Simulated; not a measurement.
## HgSe (F-43m): a volume series of phonon spectra

Aim: how the vibrations of HgSe shift with volume, and the expansion that follows.

Calculated with an electronic-structure code; DFT PBEsol, scalar-relativistic, plane waves, PAW.

**What experiment says.**

“Electronic, vibrational and thermodynamic properties of beta-HgS (metacinnabar), HgSe and HgTe” (2009, arxiv:0908.2634) quotes from earlier work for HgSe, zincblende (literature experimental value, 293 K): lattice constant a (cubic lattice constant a0) 6.085 Å.

Most raw output is cut from this account.

**1. Starting point**

The structure is cubic, space group F-43m (No. 216). Conventional cell: a = 6.078 Å, b = 6.078 Å, c = 6.078 Å, α = 90.00°, β = 90.00°, γ = 90.00°. Nearest to Hg lie 4 Se at 2.63 Å. Nearest to Se lie 4 Hg at 2.63 Å. Farther neighbours and most contacts between anions are not listed.

**2. A first coarse run**

Before spending time, one coarse run tells the gap and the pressure of the starting cell.

Input file input.yaml:

```yaml
crystal:
  lattice:
    - [0.0, 3.039, 3.039]
    - [3.039, 0.0, 3.039]
    - [3.039, 3.039, 0.0]
  atoms:
    - { symbol: Hg, position: [0.0, 0.0, 0.0] }
    - { symbol: Se, position: [0.25, 0.25, 0.25] }
kpoints:
  mp_grid: { grid: [6, 6, 6] }
hamiltonian:
  xc: pbesol
scf:
  occupations: { method: gaussian, width: 0.1 }
  lower_state_search: "off"
output:
  forces: true
  stress: true
  eigenvalues: true
```

Started as:

```
$ dft run input.yaml --threads 4 --pin off --max-ram 8192MiB --backend cpu --events-out ev --progress --plain --runs-dir out
```

It took 1.5 s on 4 threads of Arm Neoverse V1, shared host; peak memory 0.33 GiB.

Numbers from this step:

| Quantity | Value |
| --- | --- |
| pressure | 1.545 GPa |
| volume per atom | 28.07 Å³/atom |
| gap on the k-mesh | 0 eV |

The start is under 1.5 GPa at this level and looks like a metal on this mesh.

**3. Relaxation**

The vibrations must be taken about the equilibrium of this functional, not about the starting cell, so the structure is relaxed.

Edit input.yaml of step 2 so:

```diff
@@ -9,3 +9,3 @@
 kpoints:
-  mp_grid: { grid: [6, 6, 6] }
+  mp_grid: { grid: [12, 12, 12] }
 hamiltonian:
@@ -19 +19,6 @@
   eigenvalues: true
+relax:
+  adjacent_minimum: "off"
+  f_tol: 0.005
+  max_steps: 80
+  cell: { stress_tol: 0.05 }
```

It took 9.4 s on 4 threads; peak memory 0.45 GiB.

Relaxation path:

```
step  energy less that of the first step (eV)  largest force component (eV/Å)  pressure (GPa)  volume (Å³)
   1                                   0.0000                          0.0000            1.49        56.13
   2                                  -0.0059                          0.0000           -0.44        58.18
   3                                  -0.0067                          0.0000           -0.02        57.70
  4*                                  -0.0069                          0.0000           -0.03        57.70
```

Relaxation steps marked * repeat the geometry before them on a plane-wave basis chosen anew for their cell, so energy and pressure can jump there.

The run keeps the 24 symmetry operations that it works with, so distortions that break them were not tested.

```
conventional cell, symmetrised  before  after  change
                         a (Å)   6.078  6.134  +0.9 %
                         b (Å)   6.078  6.134  +0.9 %
                         c (Å)   6.078  6.134  +0.9 %
              volume (Å³/atom)   28.07  28.85  +2.8 %
```

The relaxed structure:

```
Hg Se
1.0
     0.00000    3.06698    3.06698
     3.06698    0.00000    3.06698
     3.06698    3.06698    0.00000
Hg Se
1 1
Cartesian
  0.0000 0.0000 0.0000
  1.5335 1.5335 1.5335
```

This step gave:

```yaml
pressure: -0.02732 GPa
volume_per_atom: 28.85 Å³/atom
```

The relaxation ends with a pressure of -0.03 GPa.

**4. Tight relaxation**

The relaxation is repeated with tighter thresholds on force and stress, since phonons are sensitive to what is left; a change of mesh or smearing in the input moves the cell too.

input.yaml, the sections that differ from step 3:

```yaml
crystal:
  lattice:
    - [0.0, 3.0669769207, 3.0669769207]
    - [3.0669769207, 0.0, 3.0669769207]
    - [3.0669769207, 3.0669769207, 0.0]
  atoms:
    - { symbol: Hg, position: [0.0, 0.0, 0.0] }
    - { symbol: Se, position: [0.25, 0.25, 0.25] }
scf:
  occupations: { method: methfessel_paxton, width: 0.2 }
  lower_state_search: "off"
relax:
  adjacent_minimum: "off"
  f_tol: 0.001
  max_steps: 60
  cell: { stress_tol: 0.01 }
# kpoints, hamiltonian, output: as in step 3
```

It took 9 s on 4 threads; peak memory 0.45 GiB; 34 s of CPU time.

Little changed from the start: no atom moved by 0.005 Å and no cell edge by 0.1 %.

This step gave:

```yaml
pressure: 4.81e-5 GPa
volume_per_atom: 28.83 Å³/atom
```

The residual pressure is 4.8e-5 GPa, small enough for phonons.

**5. Phonons, V/V0 1**

The same q-mesh and k-mesh are kept at every volume, so that much of their error can cancel in the differences.

input.yaml, the sections that differ from step 4:

```yaml
crystal:
  lattice:
    - [0.0, 3.0663732081, 3.0663732081]
    - [3.0663732081, 0.0, 3.0663732081]
    - [3.0663732081, 3.0663732081, 0.0]
  atoms:
    - { symbol: Hg, position: [0.0, 0.0, 0.0] }
    - { symbol: Se, position: [0.25, 0.25, 0.25] }
output:
  eigenvalues: true
phonons:
  method: dfpt
  qmesh: [4, 4, 4]
  temperatures: { t_max: 1000, t_step: 50 }
  qpath:
    path:
      - [[0.0, 0.0, 0.0], [-0.5, -0.5, 0.0], [-0.375, -0.375, 0.25]]
      - [[-0.375, 0.0, 0.375], [0.0, 0.0, 0.0], [0.0, 0.0, 0.5], [-0.5, -0.25, 0.25], [-0.5, -0.5, 0.0]]
    npoints: 10
# kpoints, hamiltonian, scf: as in step 4
# relax: removed
```

Elapsed: 8.2 min, on 4 threads; peak memory 4.3 GiB; 32 min of CPU time.

Numbers from this step:

```yaml
gamma_frequencies: 0, 0, 0, 124.1, 124.1, 124.1 cm⁻¹ (negative: imaginary)
lowest_frequency_on_the_path: 0 cm⁻¹
zero_point_energy: 0.03770 eV/cell
point_group: -43m
highest_frequency: 178 cm⁻¹
debye_temperature_from_the_second_moment: 221 K
```

No LO-TO term. The phonon branches at the labelled points (cm⁻¹):

```
    point  branch 1  branch 2  branch 3  branch 4  branch 5  branch 6
        Γ         0         0         0       124       124       124
  halfway        24        24        68       150       150       164
        X        18        18        96       166       166       166
  halfway        20        22        94       163       165       172
        U        23        23        91       162       162       177
jump to K        23        23        91       162       162       177
  halfway        18        35        69       141       152       168
        Γ         0         0         0       124       124       124
  halfway        19        19        65       138       138       167
        L        21        21        86       147       147       176
  halfway        23        28        85       155       158       176
        W        24        31        90       159       169       176
  halfway        21        26        93       161       168       173
        X        18        18        96       166       166       166
```

The phonon density of states has structure finer than the step of the table below, so its rows give means over 5 cm⁻¹, whole bins alone (the curve runs from 1 to 179 cm⁻¹). Peaks (cm⁻¹: height): 23.0: 0.278, 31.0: 0.127, 85.0: 0.0815, 159.0: 0.138, 175.0: 0.152.

Tetrahedra on 20 20 20, mean over bins of 2 cm⁻¹. Phonon density of states against wavenumber; means over each step:

wavenumber (cm⁻¹), phonon density of states (1/cm⁻¹/cell) and a bar:
```
        5      0.001 
       10      0.005 #
       15      0.012 ###
       20      0.119 ########################
       25      0.146 ##############################
       30      0.107 ######################
       35      0.013 ###
       40      0.001 
       45      0.002 
       50      0.003 #
       55      0.004 #
       60      0.005 #
       65      0.008 ##
       70      0.011 ##
       75      0.017 ####
       80      0.033 #######
       85      0.065 #############
       90      0.040 ########
       95      0.008 ##
      100      0.000 
      105      0.000 
      110      0.000 
      115      0.000 
      120      0.000 
      125      0.002 
      130      0.007 ##
      135      0.014 ###
      140      0.024 #####
      145      0.045 #########
      150      0.069 ##############
      155      0.091 ###################
      160      0.113 #######################
      165      0.059 ############
      170      0.052 ###########
      175      0.107 ######################
```

Harmonic. Thermo, by row:

```
T (K)  F_vib (meV/atom)  S (J/mol-atom/K)  C_V (J/mol-atom/K)
    0             18.85                 0                   0
   50             15.53             13.83               13.44
  100              5.17             25.57               20.12
  150            -10.44             34.26               22.52
  200            -29.98             40.89               23.51
  250             -52.6              46.2               24.01
  300            -77.71              50.6               24.29
  350            -104.9             54.36               24.46
  400              -134             57.63               24.57
  450            -164.6             60.53               24.65
  500            -196.7             63.13                24.7
  550              -230             65.49               24.74
  600            -264.5             67.64               24.77
  650            -300.1             69.63                24.8
  700            -336.6             71.47               24.82
  750            -374.1             73.18               24.83
  800            -412.5             74.78               24.85
  850            -451.6             76.29               24.86
  900            -491.5             77.71               24.87
  950            -532.1             79.06               24.88
 1000            -573.4             80.33               24.88
```

The modes has structure finer than the step of the table below, so its rows give means over 5 cm⁻¹, whole bins alone (the curve runs from -10 to 193 cm⁻¹). Peaks (cm⁻¹: height): Hg 23.2: 0.158, 85.8: 0.0616; Se 23.2: 0.0287, 158.7: 0.106, 175.3: 0.0976.

Phonopy on the run's constants, 17x17x17 mesh, Gaussian sigma 2.0 cm⁻¹. Table of modes by wavenumber; means over each step; values in 1/cm⁻¹/cell:

```
wavenumber (cm⁻¹)       Hg       Se
               -5   1.0e-5   4.6e-6
                0   1.6e-4   6.1e-5
                5  0.00104   3.8e-4
               10  0.00366  0.00123
               15   0.0131  0.00342
               20   0.0960   0.0181
               25    0.124   0.0223
               30   0.0828   0.0142
               35   0.0185  0.00321
               40  0.00150   4.1e-4
               45  0.00159   4.5e-4
               50  0.00218   5.7e-4
               55  0.00304   7.4e-4
               60  0.00451   9.8e-4
               65  0.00625  0.00121
               70  0.00959  0.00157
               75   0.0157  0.00202
               80   0.0321  0.00272
               85   0.0575  0.00284
               90   0.0393   9.3e-4
               95  0.00947   1.0e-4
              100   4.0e-4   1.1e-6
              105        0        0
              110        0        0
              115        0        0
              120   3.5e-5   9.3e-5
              125   6.6e-4  0.00182
              130  0.00191  0.00573
              135  0.00326   0.0110
              140  0.00509   0.0194
              145  0.00855   0.0370
              150   0.0114   0.0566
              155   0.0119   0.0798
              160   0.0101   0.0977
              165  0.00704   0.0557
              170  0.00624   0.0511
              175  0.00899   0.0841
              180  0.00238   0.0221
              185   2.2e-5   1.8e-4
              190        0        0
```

No LO-TO term. The modes at Γ (shares of kinetic energy by element, %):

```
mode  frequency (cm⁻¹)  symmetry  Hg %  Se %
   1               0.0        T2    72    28
   2               0.0        T2    72    28
   3               0.0        T2    72    28
   4             124.1        T2    28    72
   5             124.1        T2    28    72
   6             124.1        T2    28    72
```

Displacements in mode 6 (124.1 cm⁻¹), the largest set to 1:
```
Hg1 -0.39 -0.31 -0.21
Se2  1.00  0.79  0.53
```

No mode is imaginary beyond numerical noise at the solved wavevectors.

**6. A cell at another volume, V/V0 1.015**

Symmetry fixes every atom, so a single point at the scaled cell gives the energy and pressure of this member.

The cell differs from the one that the last finished run ended in (a 4.337 → 4.358 Å, b 4.337 → 4.358 Å, c 4.337 → 4.358 Å).

input.yaml, the sections that differ from step 5:

```yaml
crystal:
  lattice:
    - [0.0, 3.0816290473, 3.0816290473]
    - [3.0816290473, 0.0, 3.0816290473]
    - [3.0816290473, 3.0816290473, 0.0]
  atoms:
    - { symbol: Hg, position: [0.0, 0.0, 0.0] }
    - { symbol: Se, position: [0.25, 0.25, 0.25] }
output:
  forces: true
  stress: true
  eigenvalues: true
# kpoints, hamiltonian, scf: as in step 5
# phonons: removed
```

Wall time 2 s (4 threads); peak memory 0.42 GiB; 7.1 s of CPU time.

Numbers from this step:

| Property | Result |
| --- | --- |
| pressure | -0.7402 GPa |
| volume per atom | 29.26 Å³/atom |

The run ends at a pressure of -0.74 GPa.

**7. Lattice dynamics at this volume, V/V0 1.015**

Phonons at this volume give one point of F(V, T); meshes stay fixed along the series.

input.yaml, the sections that differ from step 6:

```yaml
output:
  eigenvalues: true
phonons:
  method: dfpt
  qmesh: [4, 4, 4]
  temperatures: { t_max: 1000, t_step: 50 }
  qpath:
    path:
      - [[0.0, 0.0, 0.0], [-0.5, -0.5, 0.0], [-0.375, -0.375, 0.25]]
      - [[-0.375, 0.0, 0.375], [0.0, 0.0, 0.0], [0.0, 0.0, 0.5], [-0.5, -0.25, 0.25], [-0.5, -0.5, 0.0]]
    npoints: 10
# crystal, kpoints, hamiltonian, scf: as in step 6
```

It took 8.8 min on 4 threads; peak memory 4.3 GiB; 34 min of CPU time.

No mode is imaginary beyond numerical noise at the solved wavevectors. The highest zone-centre mode (no LO–TO term) moved by -3.6 % for a volume change of +1.5 %.

**8. Single point at a scaled cell, V/V0 0.985**

The cell differs from the one that the last finished run ended in (a 4.358 → 4.315 Å, b 4.358 → 4.315 Å, c 4.358 → 4.315 Å).

input.yaml, the sections that differ from step 7:

```yaml
crystal:
  lattice:
    - [0.0, 3.0509640375, 3.0509640375]
    - [3.0509640375, 0.0, 3.0509640375]
    - [3.0509640375, 3.0509640375, 0.0]
  atoms:
    - { symbol: Hg, position: [0.0, 0.0, 0.0] }
    - { symbol: Se, position: [0.25, 0.25, 0.25] }
output:
  forces: true
  stress: true
  eigenvalues: true
# kpoints, hamiltonian, scf: as in step 7
# phonons: removed
```

The job ended after 2.1 s (4 threads; peak memory 0.42 GiB).

The run ends at a pressure of 0.81 GPa.

**9. Lattice dynamics at this volume, V/V0 0.985**

input.yaml, the sections that differ from step 8:

```yaml
output:
  eigenvalues: true
phonons:
  method: dfpt
  qmesh: [4, 4, 4]
  temperatures: { t_max: 1000, t_step: 50 }
  qpath:
    path:
      - [[0.0, 0.0, 0.0], [-0.5, -0.5, 0.0], [-0.375, -0.375, 0.25]]
      - [[-0.375, 0.0, 0.375], [0.0, 0.0, 0.0], [0.0, 0.0, 0.5], [-0.5, -0.25, 0.25], [-0.5, -0.5, 0.0]]
    npoints: 10
# crystal, kpoints, hamiltonian, scf: as in step 8
```

Wall time 8.5 min (4 threads); peak memory 4.2 GiB.

No mode is imaginary beyond numerical noise at the solved wavevectors. The highest zone-centre mode (no LO–TO term) moved by +3.7 % for a volume change of -1.5 %.

**10. A cell at another volume, V/V0 1.03**

The cell differs from the one that the last finished run ended in (a 4.315 → 4.379 Å, b 4.315 → 4.379 Å, c 4.315 → 4.379 Å).

input.yaml, the sections that differ from step 9:

```yaml
crystal:
  lattice:
    - [0.0, 3.0967353135, 3.0967353135]
    - [3.0967353135, 0.0, 3.0967353135]
    - [3.0967353135, 3.0967353135, 0.0]
  atoms:
    - { symbol: Hg, position: [0.0, 0.0, 0.0] }
    - { symbol: Se, position: [0.25, 0.25, 0.25] }
output:
  forces: true
  stress: true
  eigenvalues: true
# kpoints, hamiltonian, scf: as in step 9
# phonons: removed
```

Wall time 2.1 s (4 threads); peak memory 0.43 GiB; 7.4 s of CPU time.

The run ends at a pressure of -1.42 GPa.

**11. Phonons, V/V0 1.03**

input.yaml, the sections that differ from step 10:

```yaml
output:
  eigenvalues: true
phonons:
  method: dfpt
  qmesh: [4, 4, 4]
  temperatures: { t_max: 1000, t_step: 50 }
  qpath:
    path:
      - [[0.0, 0.0, 0.0], [-0.5, -0.5, 0.0], [-0.375, -0.375, 0.25]]
      - [[-0.375, 0.0, 0.375], [0.0, 0.0, 0.0], [0.0, 0.0, 0.5], [-0.5, -0.25, 0.25], [-0.5, -0.5, 0.0]]
    npoints: 10
# crystal, kpoints, hamiltonian, scf: as in step 10
```

Elapsed: 8.9 min, on 4 threads; peak memory 4.4 GiB; 34 min of CPU time.

No mode is imaginary beyond numerical noise at the solved wavevectors. The highest zone-centre mode (no LO–TO term) moved by -7.1 % for a volume change of +3.0 %.

**12. Single point at a scaled cell, V/V0 0.97**

input.yaml, the sections that differ from step 11:

```yaml
crystal:
  lattice:
    - [0.0, 3.0353976236, 3.0353976236]
    - [3.0353976236, 0.0, 3.0353976236]
    - [3.0353976236, 3.0353976236, 0.0]
  atoms:
    - { symbol: Hg, position: [0.0, 0.0, 0.0] }
    - { symbol: Se, position: [0.25, 0.25, 0.25] }
output:
  forces: true
  stress: true
  eigenvalues: true
  write_density: true
  write_potential: true
  elf: true
  volumetric_format: npy
# kpoints, hamiltonian, scf: as in step 11
# phonons: removed
```

Elapsed: 2.8 s, on 4 threads; peak memory 0.43 GiB.

The run ends at a pressure of 1.70 GPa.

**13. Lattice dynamics at this volume, V/V0 0.97**

input.yaml, the sections that differ from step 12:

```yaml
output:
  eigenvalues: true
phonons:
  method: dfpt
  qmesh: [4, 4, 4]
  temperatures: { t_max: 1000, t_step: 50 }
  qpath:
    path:
      - [[0.0, 0.0, 0.0], [-0.5, -0.5, 0.0], [-0.375, -0.375, 0.25]]
      - [[-0.375, 0.0, 0.375], [0.0, 0.0, 0.0], [0.0, 0.0, 0.5], [-0.5, -0.25, 0.25], [-0.5, -0.5, 0.0]]
    npoints: 10
# crystal, kpoints, hamiltonian, scf: as in step 12
```

Wall time 8.7 min (4 threads); peak memory 4.2 GiB; 34 min of CPU time.

No mode is imaginary beyond numerical noise at the solved wavevectors. The highest zone-centre mode (no LO–TO term) moved by +7.5 % for a volume change of -3.0 %.

**14. A cell at another volume, V/V0 1.05**

The cell differs from the one that the last finished run ended in (a 4.293 → 4.408 Å, b 4.293 → 4.408 Å, c 4.293 → 4.408 Å).

input.yaml, the sections that differ from step 13:

```yaml
crystal:
  lattice:
    - [0.0, 3.1166505574, 3.1166505574]
    - [3.1166505574, 0.0, 3.1166505574]
    - [3.1166505574, 3.1166505574, 0.0]
  atoms:
    - { symbol: Hg, position: [0.0, 0.0, 0.0] }
    - { symbol: Se, position: [0.25, 0.25, 0.25] }
output:
  forces: true
  stress: true
  eigenvalues: true
# kpoints, hamiltonian, scf: as in step 13
# phonons: removed
```

The job ended after 2.6 s (4 threads; peak memory 0.43 GiB; 9.4 s of CPU time).

The run ends at a pressure of -2.23 GPa.

**15. Phonons, V/V0 1.05**

input.yaml, the sections that differ from step 14:

```yaml
output:
  eigenvalues: true
phonons:
  method: dfpt
  qmesh: [4, 4, 4]
  temperatures: { t_max: 1000, t_step: 50 }
  qpath:
    path:
      - [[0.0, 0.0, 0.0], [-0.5, -0.5, 0.0], [-0.375, -0.375, 0.25]]
      - [[-0.375, 0.0, 0.375], [0.0, 0.0, 0.0], [0.0, 0.0, 0.5], [-0.5, -0.25, 0.25], [-0.5, -0.5, 0.0]]
    npoints: 10
# crystal, kpoints, hamiltonian, scf: as in step 14
```

Run time: 9.9 min. Hardware: 4 threads; peak memory 4.4 GiB.

No mode is imaginary beyond numerical noise at the solved wavevectors. The highest zone-centre mode (no LO–TO term) moved by -11.7 % for a volume change of +5.0 %.

(Continued in part 2 of 2.)

[Logs are printed without paths, hosts, clocks, repeated set-up lines and the standing remarks that a program may print on its own settings, such as how far it seeks lower states.]

[Hosts, paths, dates, database ids (printed as entryN), source tags and the programs' standing remarks are cut or masked in the printed files.]

[A step with changed settings may run another functional than the one named; its input shows which.]

[Of the runs on displaced cells, only some may be shown.]
